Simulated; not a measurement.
# The substitutional impurity Mn_B in BP (F-43m) at charge −2

Aim: the structure, spin and electronic states of Mn_B in BP (F-43m) with charge −2. The model is a cell of 54 host atoms with 1 B taken out and 1 Mn put in.

Method: plane-wave PAW DFT, r2SCAN; relaxation and single points of a defect supercell at fixed charge in a uniform background.

**1. The starting structure**

The cell holds 54 atoms: 26 B, 27 P and 1 Mn. Cell: a = 9.623 Å, b = 9.623 Å, c = 9.623 Å, α = 60.0°, β = 60.0°, γ = 60.0°. It derives from BP (space group F-43m). Nearest the centre at fractional (0.667, 0.333, 0.667): Mn47 at 0.00 Å, P22 at 1.96 Å, P40 at 1.96 Å, P24 at 1.96 Å, P28 at 1.96 Å, B41 at 3.21 Å, B35 at 3.21 Å, B29 at 3.21 Å. The cell carries charge −2.

Screening for the image-charge correction: ε∞ = 9.31, ε0 = 9.42, computed on the host (DFPT, PBEsol, on the r2SCAN cell), and a cell off the functional's own equilibrium shifts the ionic part.

The cell's shortest repeat is 9.6 Å.

**2. Relaxation, r2SCAN**

Each atom starts 0.05 Å or so off its site in a random direction: a symmetric start keeps its symmetry, and would miss off-centre moves and Jahn–Teller distortions. Forces are taken on a 2×2×2 shifted mesh. The cell holds 2 electrons more than the neutral one, with a uniform background that keeps it neutral on the whole.

qm2.relax/input.yaml

```yaml
crystal:
  lattice:
    - [0.0, 6.80455623, 6.80455623]
    - [6.80455623, 0.0, 6.80455623]
    - [6.80455623, 6.80455623, 0.0]
  atoms:
    - { symbol: B, position: [0.0, 0.0, 0.0] }
    - { symbol: P, position: [0.25, 0.25, 0.25] }
    - { symbol: B, position: [0.0, 0.0, 0.33333333] }
    - { symbol: P, position: [0.25, 0.25, 0.58333333] }
    - { symbol: B, position: [0.0, 0.0, 0.66666667] }
    - { symbol: P, position: [0.25, 0.25, 0.91666667] }
    - { symbol: B, position: [0.0, 0.33333333, 0.0] }
    - { symbol: P, position: [0.25, 0.58333333, 0.25] }
    - { symbol: B, position: [0.0, 0.33333333, 0.33333333] }
    - { symbol: P, position: [0.25, 0.58333333, 0.58333333] }
    - { symbol: B, position: [0.0, 0.33333333, 0.66666667] }
    - { symbol: P, position: [0.25, 0.58333333, 0.91666667] }
    - { symbol: B, position: [0.0, 0.66666667, 0.0] }
    - { symbol: P, position: [0.25, 0.91666667, 0.25] }
    - { symbol: B, position: [0.0, 0.66666667, 0.33333333] }
    - { symbol: P, position: [0.25, 0.91666667, 0.58333333] }
    - { symbol: B, position: [0.0, 0.66666667, 0.66666667] }
    - { symbol: P, position: [0.25, 0.91666667, 0.91666667] }
    - { symbol: B, position: [0.33333333, 0.0, 0.0] }
    - { symbol: P, position: [0.58333333, 0.25, 0.25] }
    - { symbol: B, position: [0.33333333, 0.0, 0.33333333] }
    - { symbol: P, position: [0.58333333, 0.25, 0.58333333] }
    - { symbol: B, position: [0.33333333, 0.0, 0.66666667] }
    - { symbol: P, position: [0.58333333, 0.25, 0.91666667] }
    - { symbol: B, position: [0.33333333, 0.33333333, 0.0] }
    - { symbol: P, position: [0.58333333, 0.58333333, 0.25] }
    - { symbol: B, position: [0.33333333, 0.33333333, 0.33333333] }
    - { symbol: P, position: [0.58333333, 0.58333333, 0.58333333] }
    - { symbol: B, position: [0.33333333, 0.33333333, 0.66666667] }
    - { symbol: P, position: [0.58333333, 0.58333333, 0.91666667] }
    - { symbol: B, position: [0.33333333, 0.66666667, 0.0] }
    - { symbol: P, position: [0.58333333, 0.91666667, 0.25] }
    - { symbol: B, position: [0.33333333, 0.66666667, 0.33333333] }
    - { symbol: P, position: [0.58333333, 0.91666667, 0.58333333] }
    - { symbol: B, position: [0.33333333, 0.66666667, 0.66666667] }
    - { symbol: P, position: [0.58333333, 0.91666667, 0.91666667] }
    - { symbol: B, position: [0.66666667, 0.0, 0.0] }
    - { symbol: P, position: [0.91666667, 0.25, 0.25] }
    - { symbol: B, position: [0.66666667, 0.0, 0.33333333] }
    - { symbol: P, position: [0.91666667, 0.25, 0.58333333] }
    - { symbol: B, position: [0.66666667, 0.0, 0.66666667] }
    - { symbol: P, position: [0.91666667, 0.25, 0.91666667] }
    - { symbol: B, position: [0.66666667, 0.33333333, 0.0] }
    - { symbol: P, position: [0.91666667, 0.58333333, 0.25] }
    - { symbol: B, position: [0.66666667, 0.33333333, 0.33333333] }
    - { symbol: P, position: [0.91666667, 0.58333333, 0.58333333] }
    - { symbol: Mn, position: [0.66666667, 0.33333333, 0.66666667] }
    - { symbol: P, position: [0.91666667, 0.58333333, 0.91666667] }
    - { symbol: B, position: [0.66666667, 0.66666667, 0.0] }
    - { symbol: P, position: [0.91666667, 0.91666667, 0.25] }
    - { symbol: B, position: [0.66666667, 0.66666667, 0.33333333] }
    - { symbol: P, position: [0.91666667, 0.91666667, 0.58333333] }
    - { symbol: B, position: [0.66666667, 0.66666667, 0.66666667] }
    - { symbol: P, position: [0.91666667, 0.91666667, 0.91666667] }
  host:
    repeats: [3, 3, 3]
    atoms:
      - { symbol: B, position: [0.0, 0.0, 0.0] }
      - { symbol: P, position: [0.75, 0.75, 0.75] }
total_charge: -2
basis:
  ecutwfc: 500
  xc_grid: 2
hamiltonian:
  xc: r2scan
  pseudopotentials: { kind: paw, paw: { folder: soft_1 } }
kpoints:
  mp_grid: { grid: [2, 2, 2], shift: [0.5, 0.5, 0.5] }
scf:
  occupations: { method: fixed }
  max_iter: 80
output:
  forces: true
  charged_corrections:
    epsilon: 9.31
    static_epsilon: 9.42
    defect_position: [0.666667, 0.333333, 0.666667]
relax:
  f_tol: 0.02
  max_steps: 80
  random_displacement: { amplitude: 0.05, seed: 1775 }
checkpoint:
  write: "../qm2.relax.run"
  compress: false
  write_wavefunctions: true
  write_every: 100000
```

Run with:

```bash
$ dft run input.yaml --threads 4 --pin off --max-ram 7536MiB --backend cpu --events-out ev --progress --plain --runs-dir out
```

Numbers of over 12 decimals in the logs are rounded to 6 here.

Output:

```text
[... repeated set-up lines and file paths are left out, and long positions are rounded to six places ...]
Engine: dft, aarch64-unknown-linux-gnu
Pseudopotentials: kind: paw
Pseudopotential: B, paw, valence charge 3, recommended cutoff 500 eV (meta_gga), soft_1/B.paw
Pseudopotential: P, paw, valence charge 5, recommended cutoff 500 eV (meta_gga), soft_1/P.paw
Pseudopotential: Mn, paw, valence charge 15, recommended cutoff 500 eV (meta_gga), soft_1/Mn.paw
Functional definition: r2SCAN
  parameter k0 = 0.174
  parameter k1 = 0.065
  parameter a1 = 4.9479
  exchange = r2scan_x(k0 = k0, k1 = k1, a1 = a1)
  correlation = r2scan_c
Crystal: 54 atoms, lattice volume = 630.129 Å³
Basis set: ecut = 500 eV, 16049 PW (Γ), exchange–correlation on 144×144×144 points (8 copies of the dense FFT grid, shifted against one another)
Bands: 169, of which v1, the nominal top of the filled ones, is band 115 counted from 1 (114 counted from 0)
Symmetry: 1 space group operations
k-points: 4 of 8 (time reversal used)
Non-local potential: B, projectors of the file, l = 0: 2, l = 1: 2, l = 2: 1
Non-local potential: P, projectors of the file, l = 0: 2, l = 1: 2, l = 2: 1
Non-local potential: Mn, projectors of the file, l = 0: 3, l = 1: 2, l = 2: 3, l = 3: 1
PAW form: soft (Blöchl's): semilocal exchange-correlation on the pseudo side does not see the compensation charge
PAW frozen core: B, regenerated for the run's functional (the file was generated under x = pbe(κ = 0.804, μ = 0.219515), c = pbe(β = 0.066725))
PAW frozen core: P, regenerated for the run's functional (the file was generated under x = pbe(κ = 0.804, μ = 0.219515), c = pbe(β = 0.066725))
PAW frozen core: Mn, regenerated for the run's functional (the file was generated under x = pbe(κ = 0.804, μ = 0.219515), c = pbe(β = 0.066725))
PAW one-centre angular grid: B, 302 points (default); XC on 223 of its mesh's 2233 points in the sphere
PAW one-centre angular grid: P, 302 points (default); XC on 160 Gauss nodes
PAW one-centre angular grid: Mn, 590 points (default); XC on 160 Gauss nodes
Initial density: superposition of atomic densities (chi_scale 0.1, normalization cell, long waves kept (reshape's long-wave potential 0.17 eV rms))
Initial wavefunctions: pseudopotential atomic-orbital guess
Functional: x = r2scan, c = r2scan; τ floored in thin density (d = 2e-4 eV/Å³)
SCF iter   1: F=—  HF=-28492.297130 eV  |F-HF|=—  |Δ(HF+E_count)|=         —  Δρ=1.31e-1  dr2=1.63e2  dr2_τ=6.69e0  ethr=3.10e-3  ⟨swp⟩=5.5  Hψ=2468  notcnv=0  defer=200
preconditioner: auto → Resta (q_TF=auto, 2.306 Å⁻¹)  ε∞=4.7  [insulator: Δε(μ)=0.114 eV  Ē_g=11.536 eV  n_scr=136 (ndim 8)  ℏωp=22.0 eV  f_vac=0.000  ε∞_Penn≈4.7]
SCF iter   2: F=—  HF=-28504.174071 eV  |F-HF|=—  |Δ(HF+E_count)|=    1.19e1  Δρ=1.84e-1  dr2=2.95e2  dr2_τ=5.27e0  ethr=3.10e-3  ⟨swp⟩=4.2  Hψ=1738  notcnv=0  defer=201
SCF iter   3: F=—  HF=-28473.980438 eV  |F-HF|=—  |Δ(HF+E_count)|=    3.02e1  Δρ=5.17e-2  dr2=1.54e1  dr2_τ=3.05e-1  ethr=3.10e-3  ⟨swp⟩=5.5  Hψ=1326  notcnv=0  defer=200
SCF iter   4: F=—  HF=-28474.919809 eV  |F-HF|=—  |Δ(HF+E_count)|=   9.39e-1  Δρ=8.11e-2  dr2=4.16e1  dr2_τ=5.81e-1  ethr=3.10e-3  ⟨swp⟩=4.0  Hψ=1336  notcnv=0  defer=205  recentre
SCF iter   5: F=—  HF=-28471.284941 eV  |F-HF|=—  |Δ(HF+E_count)|=    3.63e0  Δρ=2.42e-2  dr2=4.64e0  dr2_τ=5.15e-2  ethr=3.10e-3  ⟨swp⟩=4.5  Hψ=1371  notcnv=0  defer=197
SCF iter   6: F=—  HF=-28471.714234 eV  |F-HF|=—  |Δ(HF+E_count)|=   4.29e-1  Δρ=3.53e-2  dr2=8.40e0  dr2_τ=9.82e-2  ethr=2.02e-3  ⟨swp⟩=2.8  Hψ=1202  notcnv=0  defer=199
SCF iter   7: F=—  HF=-28471.169683 eV  |F-HF|=—  |Δ(HF+E_count)|=   5.45e-1  Δρ=1.49e-2  dr2=1.49e0  dr2_τ=1.17e-2  ethr=2.02e-3  ⟨swp⟩=2.0  Hψ=737  notcnv=0  defer=193
SCF iter   8: F=—  HF=-28471.061579 eV  |F-HF|=—  |Δ(HF+E_count)|=   1.08e-1  Δρ=3.18e-3  dr2=6.10e-2  dr2_τ=7.17e-4  ethr=6.47e-4  ⟨swp⟩=2.5  Hψ=541  notcnv=0  defer=205
SCF iter   9: F=—  HF=-28471.056034 eV  |F-HF|=—  |Δ(HF+E_count)|=   5.55e-3  Δρ=6.88e-4  dr2=2.35e-3  dr2_τ=2.45e-5  ethr=2.65e-5  ⟨swp⟩=2.8  Hψ=1178  notcnv=0  defer=208
SCF iter  10: F=—  HF=-28471.055492 eV  |F-HF|=—  |Δ(HF+E_count)|=   5.42e-4  Δρ=3.93e-4  dr2=8.14e-4  dr2_τ=1.27e-5  ethr=1.02e-6  ⟨swp⟩=2.0  Hψ=956  notcnv=0  defer=208
SCF iter  11: F=—  HF=-28471.055388 eV  |F-HF|=—  |Δ(HF+E_count)|=   1.03e-4  Δρ=2.30e-5  dr2=2.41e-6  dr2_τ=1.65e-7  ethr=3.54e-7  ⟨swp⟩=3.0  Hψ=964  notcnv=0  defer=208
SCF iter  12: F=-28471.055389 eV  HF=-28471.055389 eV  |F-HF|=9.08e-9  |Δ(HF+E_count)|=   5.54e-7  Δρ=4.79e-6  dr2=1.33e-7  dr2_τ=1.08e-8  ethr=1.05e-9  ⟨swp⟩=5.5  Hψ=1825  notcnv=0
SCF 1 converged in 12 iterations: F = -28471.055389 eV  dr2 = 1.33e-7
  greatest PAW one-centre occupation: 1.000 electrons in one spin orbital (limit 2), on the Mn atom at site 46 (counted from 0), in its partial waves of l = 1
relax step   1: F+E_penalty+E_count = -28471.05538892 eV  Δ(F+E_penalty+E_count) = +0.000e0 eV  max|allowed force component| = 3.209e0 eV/Å  Δτ_max = 0.0000 Å  (12 SCF iters, dr2 threshold 1.00e-5 eV, accepted)
[... the SCF cycles and remarks between the steps are left out from here to the last step ...]
relax step   2: F+E_penalty+E_count = -28472.74829808 eV  Δ(F+E_penalty+E_count) = -1.693e0 eV  max|allowed force component| = 9.467e-1 eV/Å  Δτ_max = 0.1224 Å  (8 SCF iters, dr2 threshold 1.00e-4 eV, accepted)
relax step   3: F+E_penalty+E_count = -28473.03557060 eV  Δ(F+E_penalty+E_count) = -2.873e-1 eV  max|allowed force component| = 1.622e-1 eV/Å  Δτ_max = 0.0693 Å  (6 SCF iters, dr2 threshold 5.60e-5 eV, accepted)
relax step   4: F+E_penalty+E_count = -28473.02903917 eV  Δ(F+E_penalty+E_count) = +6.531e-3 eV  max|allowed force component| = 2.174e-1 eV/Å  Δτ_max = 0.0671 Å  (8 SCF iters, dr2 threshold 1.64e-6 eV, rejected (line search))
SCF iter   1: F=—  HF=-28472.976650 eV  |F-HF|=—  |Δ(HF+E_count)|=         —  Δρ=2.36e-3  dr2=2.21e-2  dr2_τ=1.12e-1  ethr=9.73e-5  ⟨swp⟩=5.8  Hψ=1548  notcnv=0  defer=205
SCF iter   2: F=—  HF=-28473.039840 eV  |F-HF|=—  |Δ(HF+E_count)|=   6.32e-2  Δρ=1.34e-3  dr2=3.89e-3  dr2_τ=2.91e-4  ethr=9.59e-6  ⟨swp⟩=3.0  Hψ=1195  notcnv=0  defer=208
SCF iter   3: F=—  HF=-28473.042441 eV  |F-HF|=—  |Δ(HF+E_count)|=   2.60e-3  Δρ=1.17e-3  dr2=1.13e-2  dr2_τ=1.70e-4  ethr=1.69e-6  ⟨swp⟩=3.0  Hψ=972  notcnv=0  defer=208  recentre
SCF iter   4: F=—  HF=-28473.043404 eV  |F-HF|=—  |Δ(HF+E_count)|=   9.64e-4  Δρ=1.77e-3  dr2=2.59e-2  dr2_τ=3.24e-4  ethr=1.69e-6  ⟨swp⟩=3.0  Hψ=984  notcnv=0  defer=208
SCF iter   5: F=—  HF=-28473.042105 eV  |F-HF|=—  |Δ(HF+E_count)|=   1.30e-3  Δρ=1.19e-4  dr2=6.68e-5  dr2_τ=1.87e-6  ethr=1.69e-6  ⟨swp⟩=3.0  Hψ=978  notcnv=0  defer=208
SCF iter   6: F=—  HF=-28473.041901 eV  |F-HF|=—  |Δ(HF+E_count)|=   2.04e-4  Δρ=2.16e-5  dr2=1.63e-6  dr2_τ=1.00e-7  ethr=2.91e-8  ⟨swp⟩=3.0  Hψ=1143  notcnv=0  defer=208
SCF iter   7: F=—  HF=-28473.041903 eV  |F-HF|=—  |Δ(HF+E_count)|=   1.24e-6  Δρ=1.15e-5  dr2=8.63e-7  dr2_τ=1.67e-8  ethr=7.09e-10  ⟨swp⟩=3.0  Hψ=963  notcnv=0  defer=208
SCF iter   8: F=—  HF=-28473.041903 eV  |F-HF|=—  |Δ(HF+E_count)|=   7.95e-8  Δρ=5.67e-6  dr2=2.55e-7  dr2_τ=3.20e-9  ethr=3.75e-10  ⟨swp⟩=3.0  Hψ=956  notcnv=0  defer=208
SCF iter   9: F=-28473.041903 eV  HF=-28473.041903 eV  |F-HF|=1.76e-8  |Δ(HF+E_count)|=   5.54e-9  Δρ=1.53e-6  dr2=2.16e-8  dr2_τ=2.26e-10  ethr=4.35e-11  ⟨swp⟩=5.0  Hψ=1747  notcnv=0
SCF 5 converged in 9 iterations: F = -28473.041903 eV  dr2 = 2.16e-8
relax step   5: F+E_penalty+E_count = -28473.04190256 eV  Δ(F+E_penalty+E_count) = -6.332e-3 eV  max|allowed force component| = 1.049e-2 eV/Å  Δτ_max = 0.0261 Å  (9 SCF iters, accepted)
NSCF: frozen V_eff on 4 k-points
the band table was solved once a step of the walk had ended and its energy, with any forces and stress, was formed, with the checks that follow a solve (3903 applications of the Hamiltonian). They found nothing against the state; [...]
iter 1 solved again at ethr=9.34e-12 eV; its pass at ethr=3.10e-3 eV (dr2=2.15e-8 eV) is discarded
SCF iter   1: F=—  HF=-28473.041903 eV  |F-HF|=—  |Δ(HF+E_count)|=         —  Δρ=1.53e-6  dr2=2.16e-8  dr2_τ=2.26e-10  ethr=9.34e-12  ⟨swp⟩=1.0  Hψ=1888  notcnv=0
SCF iter   2: F=—  HF=-28473.041903 eV  |F-HF|=—  |Δ(HF+E_count)|=   1.25e-8  Δρ=5.28e-6  dr2=2.35e-7  dr2_τ=2.86e-9  ethr=9.34e-12  ⟨swp⟩=5.0  Hψ=1731  notcnv=0  recentre
SCF iter   3: F=-28473.041903 eV  HF=-28473.041903 eV  |F-HF|=2.55e-10  |Δ(HF+E_count)|=   1.29e-8  Δρ=4.44e-7  dr2=1.31e-9  dr2_τ=2.54e-11  ethr=9.34e-12  ⟨swp⟩=2.2  Hψ=1751  notcnv=0
SCF 6 converged in 3 iterations: F = -28473.041903 eV  dr2 = 1.31e-9
NSCF: frozen V_eff on 4 k-points
the band table was solved once a step of the walk had ended and its energy, with any forces and stress, was formed, with the checks that follow a solve (2487 applications of the Hamiltonian). They found nothing against the state; [...]
SCF converged after 3 iterations
Free energy (F): -28473.041903 eV
Harris-Foulkes:  -28473.041903 eV  (|F-HF|=2.55e-10)
Internal energy: -28473.041903 eV  (E = F + TS)
E sigma→0 (E₀):  -28473.041903 eV
Fermi energy:    11.160802 eV
--- Per-component energies (eV) ---
  E_band       = 252.387075
  E_kinetic    = 3585.780613
  E_local      = -5161.898501  (includes V_loc(G=0)·N_el)
  E_nonlocal   = 1514.414281
  E_hartree    = 1957.279398
  E_xc         = -2840.954188
  E_vxc        = -3095.975522  (∫ρ·V_xc dr)
  E_paw        = -18696.309374  (= ΣΔE_a)
  E_vpaw       = -649.617064  (= ΣTr[D̂ρ^β])
  E_aug_tail   = 0.000085  (compensation charges beyond the density's cutoff)
  E_vtau       = 145.125734  (kinetic-family band-sum trace: ∫τ·v_τ [+ j·A + Jᵃ·Aᵃ] dr)
  E_ewald      = -8828.138935
  E_core_change = -3.215281  (= ΣΔE_core)
  E_smearing   = -0.000000  (= −TS)
  E_closure    = 0.000000  (closes the sum)
  E_deformation_potential = -33.132504  (in the stress; not in F)
  Σ components = -28473.041903   (vs F -28473.041903, Δ=0.00e0)
--- Forces (eV/Å), atoms counted from 1 ---
  atom   1  B     -0.00061486     0.00311249     0.00020118
  atom   2  P      0.00313734    -0.00519266     0.00107435
  [... 19 atoms left out ...]
  atom  22  P      0.00757227     0.00755034     0.00540101
  [... 1 atom left out ...]
  atom  24  P     -0.00927910    -0.00060142     0.00118951
  atom  25  B      0.00198785     0.00021927    -0.00155634
  [... 2 atoms left out ...]
  atom  28  P      0.00037718    -0.00311205    -0.00348584
  atom  29  B     -0.00580866     0.00075972    -0.00221731
  [... 5 atoms left out ...]
  atom  35  B      0.00177568     0.00114565    -0.00069938
  [... 4 atoms left out ...]
  atom  40  P      0.00367790    -0.00394590    -0.00328701
  atom  41  B     -0.00054379    -0.00190064     0.00163226
  [... 3 atoms left out ...]
  atom  45  B     -0.00057075     0.00211528    -0.00328770
  [... 1 atom left out ...]
  atom  47  Mn     0.00731279     0.00344408     0.00804217
  [... 7 atoms left out ...]
  max |Σ_I F_I| component: 6.35e-3 eV/Å
--- Charged-cell corrections in eV (Makov–Payne, q = -2.000 e, ε = 9.420) ---
  F (periodic)     = -28473.041903  (uncorrected; the corrections below are reported, never added to it)
  E_corr1          = +1.029977  (monopole, q²α_M/2εL)
  F Makov-Payne    = -28472.011926  (F + E_corr1; no measured alignment; for a localised charge, not one spread in a band: unchecked)
  no potential alignment in this run, which stands beside a crystal: run the host's input off dft write-host-input, and read the two finished runs by dft place-levels (neither reads a slab, a wire or a sheet, whose cell leaves a vacuum)
--- Band table (eV) ---
  k-point 0: bands = ["-70.6384", "-38.2586", "-38.2420", "-38.2413", [... 161 left out ...] "15.8739", "15.8742", "15.9964", "16.1789"]
  k-point 1: bands = ["-70.6384", "-38.2586", "-38.2420", "-38.2413", [... 161 left out ...] "15.7836", "15.8410", "15.8963", "16.0525"]
  [... further k-points left out ...]
--- Relaxed structure (5 steps of the walk, 4 accepted, 0 SCFs on fresh bases) ---
  F+E_penalty+E_count = -28473.04190256 eV   max|allowed force component| = 1.049e-2 eV/Å
  atoms:
    - { symbol: B, position: [7.857804922411276e-5, -0.000408, -0.000976] }
    - { symbol: P, position: [0.249796, 0.249502, 0.248752] }
    [... 19 atoms left out ...]
    - { symbol: P, position: [0.581484, 0.247535, 0.580398] }
    [... 1 atom left out ...]
    - { symbol: P, position: [0.577244, 0.243386, 0.933283] }
    - { symbol: B, position: [0.331729, 0.332316, 0.002270] }
    [... 2 atoms left out ...]
    - { symbol: P, position: [0.577407, 0.600076, 0.576338] }
    - { symbol: B, position: [0.333660, 0.332088, 0.664956] }
    [... 5 atoms left out ...]
    - { symbol: B, position: [0.331819, 0.669327, 0.665169] }
    [... 4 atoms left out ...]
    - { symbol: P, position: [0.934299, 0.243342, 0.576226] }
    - { symbol: B, position: [0.666014, -0.000301, 0.664956] }
    [... 3 atoms left out ...]
    - { symbol: B, position: [0.666005, 0.332089, 0.332588] }
    [... 1 atom left out ...]
    - { symbol: Mn, position: [0.670126, 0.335901, 0.669108] }
    [... 7 atoms left out ...]
```

Run time: 3.5 min. Hardware: 4 threads of Arm Neoverse V1, shared host; peak memory 3.1 GiB.

Relaxation path:

| step | energy less that of the first step (eV) | largest force component (eV/Å) |
| --- | --- | --- |
| 1 | 0.0000 | 3.2087 |
| 2 | -1.6929 | 0.9467 |
| 3 | -1.9802 | 0.1622 |
| 4 | -1.9736 | 0.2174 |
| 5 | -1.9865 | 0.0105 |

Relaxation step 4 was tried and not accepted.

The atoms that moved most (Å, from the sites as typed, ahead of the random displacement, the mean shift of all atoms taken out):

| atom | dx | dy | dz | length |
| --- | --- | --- | --- | --- |
| P24 | 0.075 | 0.074 | -0.087 | 0.136 |
| P40 | -0.087 | 0.074 | 0.074 | 0.136 |
| P28 | 0.073 | -0.086 | 0.073 | 0.134 |
| Mn47 | 0.041 | 0.043 | 0.040 | 0.071 |
| P22 | -0.030 | -0.030 | -0.030 | 0.052 |
| B43 | 0.019 | 0.019 | -0.011 | 0.029 |
| B53 | 0.018 | -0.011 | 0.018 | 0.028 |
| B11 | -0.011 | 0.018 | 0.018 | 0.028 |

The largest force component ends at 0.0105 eV/Å, within the tolerance of 0.02 eV/Å. The energy fell by 1.99 eV, counted from the randomly displaced start.

Neighbours of Mn47 at the end:

```csv
atom,distance (Å)
P40,2.077
P24,2.077
P28,2.077
P22,2.088
B11,3.175
B43,3.176
B53,3.177
B37,3.230
B5,3.231
B25,3.232
B9,3.232
B35,3.233
B51,3.233
B41,3.276
B29,3.277
B45,3.277
```

(Part 1 of 2 ends here.)

[Logs are printed without paths, hosts, clocks, repeated set-up lines and the standing remarks that a program may print on its own settings, such as how far it seeks lower states.]

[Hosts, paths, dates, database ids (printed as entryN), source tags and the programs' standing remarks are cut or masked in the printed files.]

[A defect's name tells the site on which it was built; relaxed atoms can leave that site.]

[For some hosts the program warned that the k-mesh of the response run may be too coarse for force constants and the static dielectric constant; such warnings are not shown here.]
